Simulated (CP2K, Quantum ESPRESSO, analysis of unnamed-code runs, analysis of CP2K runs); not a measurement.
# Levels of H_O in SiO2 (P3_121), rung by rung (CP2K), part 2 of 3

We place the charge-transition levels of H_O in SiO2 (P3_121) with atom-centred orbitals, then repeat the energies at other levels of method to see what holds. Model: a cell of 72 host atoms with 1 O taken out and 1 H put in.

CP2K 2026.2; CP2K Gaussian and plane waves DFT, PBEsol, SR-DZVP basis, GTH potentials; charged supercells in a uniform background, point-charge correction with alignment at far sites; the defect is named by its starting site, which the atom put in leaves on relaxing, at some charges or all; energies and band edges count from a defect-free reference that was run again at each level.

So far. Step 2 (Band edges): The gap at this level is 6.62 eV. The plane-wave run of the sampling test gives 5.89 eV with the same functional, on its own k-points and positions; whether basis, potentials, k-points or positions make the difference was not traced.

**3. Relaxing each charge state (continued)**

Level of this step: CP2K Gaussian and plane waves DFT, PBEsol, SR-DZVP basis, GTH potentials; relaxation of all atoms of a defect supercell (CP2K).

Step by step (22 of 24):

```csv
step,energy less that of the first step (eV)
0,0.0000
1,-0.7051
2,-0.7678
3,-0.8004
4,-0.8145
5,-0.8239
7,-0.8332
8,-0.8378
9,-0.8421
10,-0.8451
11,-0.8493
12,-0.8536
13,-0.8559
14,-0.8589
15,-0.8603
16,-0.8614
18,-0.8643
19,-0.8662
20,-0.8677
21,-0.8692
22,-0.8703
23,-0.8691
```

The atoms that moved most (Å, the mean shift of all atoms taken out):

```csv
atom,dx,dy,dz,length
H63,0.047,-0.202,-0.044,0.212
O43,0.020,-0.158,-0.096,0.186
O32,-0.123,0.062,0.097,0.169
O69,-0.117,0.083,0.079,0.164
O30,-0.120,0.073,0.080,0.162
O67,-0.025,-0.126,-0.079,0.151
O52,0.104,-0.037,-0.087,0.141
Si55,0.035,-0.075,-0.111,0.138
```

Neighbours of H63 at the end:

```csv
atom,distance (Å)
Si55,1.574
Si24,1.879
O67,2.517
O43,2.652
O54,2.660
O30,2.765
O69,2.917
O32,2.988
```

Energies on the run's own zero. States near gap, by row:

| spin | k | band | energy (eV) | filled by count |
| --- | --- | --- | --- | --- |
| up | 0 | 186 | 1.348 | 1 |
| up | 0 | 187 | 1.373 | 1 |
| up | 0 | 188 | 1.389 | 1 |
| up | 0 | 189 | 1.403 | 1 |
| up | 0 | 190 | 5.181 | 1 |
| up | 0 | 191 | 8.144 | 0 |
| up | 0 | 192 | 8.602 | 0 |
| up | 0 | 193 | 8.713 | 0 |
| up | 0 | 194 | 9.329 | 0 |
| down | 0 | 185 | 1.261 | 1 |
| down | 0 | 186 | 1.357 | 1 |
| down | 0 | 187 | 1.378 | 1 |
| down | 0 | 188 | 1.401 | 1 |
| down | 0 | 189 | 1.407 | 1 |
| down | 0 | 190 | 6.439 | 0 |
| down | 0 | 191 | 8.15 | 0 |
| down | 0 | 192 | 8.821 | 0 |
| down | 0 | 193 | 9.019 | 0 |

Spin density in the bc plane at fractional x = 0.577, through the centre, with atoms of O and H within 0.45 Å of it.

Ten even steps from '0' (-0.04 e/Å³) to '9' (0.13 e/Å³), each cell a mean:
```
222222222222222222222222
222222222222222222222222
222222222222222222222222
222222222222233322222222
222222222222244222222222
222222222222497322222222
222222222233333222222222
222222222346653222222222
222222222358974322222222
222222332135764322222222
222223466202333222222222
222223599622222222222222
222222378532222222222222
222222234332222222222222
222234222222222222222222
222222222222222222222222
222222222222222222222222
222222222222222222222222
222222222222222222222222
222222222222222222222222
222222222222222222222222
222222222222222222222222
222222222222222222222222
222222222222222222222222
```
Columns run along b (8.5 Å), rows up along c (10.9 Å). Atoms in or near the plane, at fractional coordinates: O at (0.19, 0.38), O at (0.43, 0.06), O at (0.57, 0.28), O at (0.79, 0.45), O at (0.21, 0.89), H at (0.41, 0.55), O at (0.57, 0.79), O at (0.80, 0.95).

Electrostatic potential energy in the bc plane at fractional x = 0.577, through the centre, with atoms of O and H within 0.45 Å of it. With pseudopotentials it is smooth inside the atoms' cores, unlike the true potential.

Ten even steps from '_' (-40 eV) to '@' (10 eV), each cell a mean:
```
@@@@@@%%##==..::**%%@@@@@@@@@@@@@@%%++..++@@@@@@
@@@@@@%%**==++**%%@@@@@@@@@@@@@@%%##==::**@@@@@@
@@@@@@%%==..**%%@@@@@@@@@@@@@@##**====++%%@@@@@@
@@@@@@@@####%%@@@@@@@@@@%%******--____==##@@@@@@
@@@@@@@@@@@@@@@@@@@@@@@@++____====::--**%%@@@@@@
@@@@@@@@@@@@@@@@@@@@@@%%++....**############@@@@
@@@@@@@@@@@@@@@@@@@@@@%%%%####%%@@@@%%%%++**%%@@
@@@@@@@@@@@@@@@@@@@@%%%%##%%%%@@@@@@@@@@%%%%@@@@
@@@@%%##%%@@@@@@@@@@%%%%%%%%%%@@@@@@@@@@@@@@@@@@
@@@@##++##%%%%%%%%%%##%%@@@@@@@@@@@@@@@@@@@@@@@@
@@@@@@%%##******##--::##@@@@@@@@@@@@@@@@@@@@@@@@
@@@@@@%%**--..==**####%%@@@@@@@@@@@@@@%%@@@@@@@@
@@@@@@%%**--..==##%%@@@@@@@@@@@@@@%%++--##@@@@@@
@@@@@@%%**++++##%%@@@@@@@@@@@@@@%%##==--##@@@@@@
@@@@@@**..::##%%@@@@@@@@@@@@@@%%**====**%%@@@@@@
@@@@@@%%++++%%@@@@@@@@@@@@####**--____==##@@@@@@
@@@@@@@@@@@@@@@@@@@@@@@@++____====::::++##@@@@@@
@@@@@@@@@@@@@@@@@@@@@@%%==____++##****######@@@@
@@@@@@@@@@@@@@@@@@@@%%%%##++**%%@@%%%%%%****%%@@
@@@@@@@@@@@@@@@@@@@@%%######%%@@@@@@@@@@%%%%@@@@
@@@@%%##%%@@@@@@@@%%######%%%%@@@@@@@@@@@@@@@@@@
@@@@%%**##%%%%%%%%++::--##%%@@@@@@@@@@@@@@@@@@@@
@@@@@@%%##**==++**..____**@@@@@@@@@@@@@@@@@@@@@@
@@@@@@%%##--__..++++::++%%@@@@@@@@@@@@%%@@@@@@@@
```
Columns run along b (8.5 Å; values clipped at the 3rd and 97th percentile), rows up along c (10.9 Å). Atoms in or near the plane, at fractional coordinates: O at (0.19, 0.38), O at (0.43, 0.06), O at (0.57, 0.28), O at (0.79, 0.45), O at (0.21, 0.89), H at (0.41, 0.55), O at (0.57, 0.79), O at (0.80, 0.95).

The states that were run, at the zone centre alone, on 1 thread of Arm Neoverse V2, shared host:

| charge | moment (μB) | outcome | structures computed | largest displacement of a host atom from its site (Å) | lowest empty less highest filled level (eV) |
| --- | --- | --- | --- | --- | --- |
| +1 | 0 | converged | 17 | 0.22 | 4.27 |
| +2 | 1 | not converged | - | - | - |
| −1 | 0 | converged | 24 | 0.45 | 2.47 |
| 0 | 1 | converged | 24 | 0.19 | 1.26 |

Against the host's sites the lattice moves most at charge −1 (0.45 Å); the smallest move among the states is 0.19 Å.

At charge −1 the atom put in ends 0.48 Å from where it was put, so the defect's name tells the start alone.

**4. Corrections and levels**

A charged cell interacts with its images and the background. The point-charge term, screened by the static dielectric constant, takes that out, and the potential far from the defect is aligned with the host's. Chemical potentials: H (H2 molecule), O (O2 molecule) and Si (diamond), run alike.

By state, in eV; the first energy still holds the atoms taken out or put in:

```
charge  moment (μB)  energy over the host, electrons at the valence top  point-charge term  potential shift at far sites  its spread  correction
    −1            0                                             428.211              0.449                        -0.018       0.102       0.467
     0            1                                             423.812              0.000                             -           -       0.000
    +1            0                                             419.877              0.449                        -0.124       0.046       0.325
```

Potentials at atomic sites for charge −1, some of the atoms; distances and the model charge refer to the site on which the defect was built:

```
atom  distance from that site (Å)  potential less the host's (eV)  point-charge model (eV)
Si55                        1.679                           3.545                    0.971
 O43                        3.077                           1.656                    0.189
Si20                        3.520                          -0.180                    0.094
 O61                        4.109                          -0.200                   -0.042
Si19                        4.523                          -0.045                   -0.058
 O72                        4.841                          -0.208                   -0.135
Si23                        5.115                          -0.217                   -0.108
 O33                        5.469                          -0.206                   -0.140
Si21                        5.834                          -0.261                   -0.193
 Si5                        6.562                          -0.206                   -0.232
  O9                        7.268                          -0.251                   -0.237
```

Over the charge states the far sites scatter by a standard deviation of up to 0.10 eV about the model, a measure of how poorly the alignment is known.

Limit set by the element alone; other compounds of these elements are not counted. Chemical potentials from the elements' reference states: O 0.00 eV, Si -8.13 eV, H 0.00 eV. Formation energies (O-rich), with the Fermi level at the valence top and at the conduction bottom (gap 6.62 eV):

| charge | at valence top (eV) | at conduction bottom (eV) | correction included (eV) |
| --- | --- | --- | --- |
| +1 | 2.79 | 9.41 | 0.32 |
| 0 | 6.40 | 6.40 | 0.00 |
| −1 | 11.26 | 4.64 | 0.47 |

(Fermi level (eV), lowest formation energy (eV)): (0.00, 2.79), (0.60, 3.39), (1.20, 3.99), (1.80, 4.59), (2.41, 5.19), (3.01, 5.79), (3.62, 6.40), (4.22, 6.40), (4.82, 6.40), (5.42, 5.84), (6.02, 5.24), (6.62, 4.64)

Limit set by the element alone; other compounds of these elements are not counted. Chemical potentials from the elements' reference states: Si 0.00 eV, O -4.07 eV, H 0.00 eV. Formation energy by charge state (Si-rich; gap 6.62 eV):

```
charge  at valence top (eV)  at conduction bottom (eV)  correction included (eV)
    +1                -1.28                       5.34                      0.32
     0                 2.33                       2.33                      0.00
    −1                 7.20                       0.57                      0.47
```

(Fermi level (eV), lowest formation energy (eV)): (0.00, -1.28), (0.60, -0.68), (1.20, -0.08), (1.80, 0.53), (2.41, 1.13), (3.01, 1.73), (3.62, 2.33), (4.22, 2.33), (4.82, 2.33), (5.42, 1.78), (6.02, 1.17), (6.62, 0.57)

So at this level: (+1/0) at 3.61 eV (3.93 without the correction) and (0/−1) at 4.87 eV (4.40 without the correction), in a gap of 6.62 eV. At the zone centre alone a defect band is sampled at one point, which in cells of this size can move these levels by tenths of an eV or more.

[end of part 2 of 3]

[Logs are printed without paths, hosts, clocks, repeated set-up lines and the standing remarks that a program may print on its own settings, such as how far it seeks lower states.]

[Hosts, paths, dates, database ids (printed as entryN), source tags and the programs' standing remarks are cut or masked in the printed files.]

[For some hosts the program warned that the k-mesh of the response run may be too coarse for force constants and the static dielectric constant; such warnings are not shown here.]

[Charge tables in the logs are Mulliken or Hirshfeld populations, whose sizes and signs can differ; where basis functions stand at a vacancy, SIESTA counts their charge against the missing atom's valence.]

[In relaxation paths of CP2K, step 0 can be the structure after the first move, since the trajectory file begins there, and the last row can be the final structure solved once more.]

[This study's Quantum ESPRESSO runs used version 7.5.]
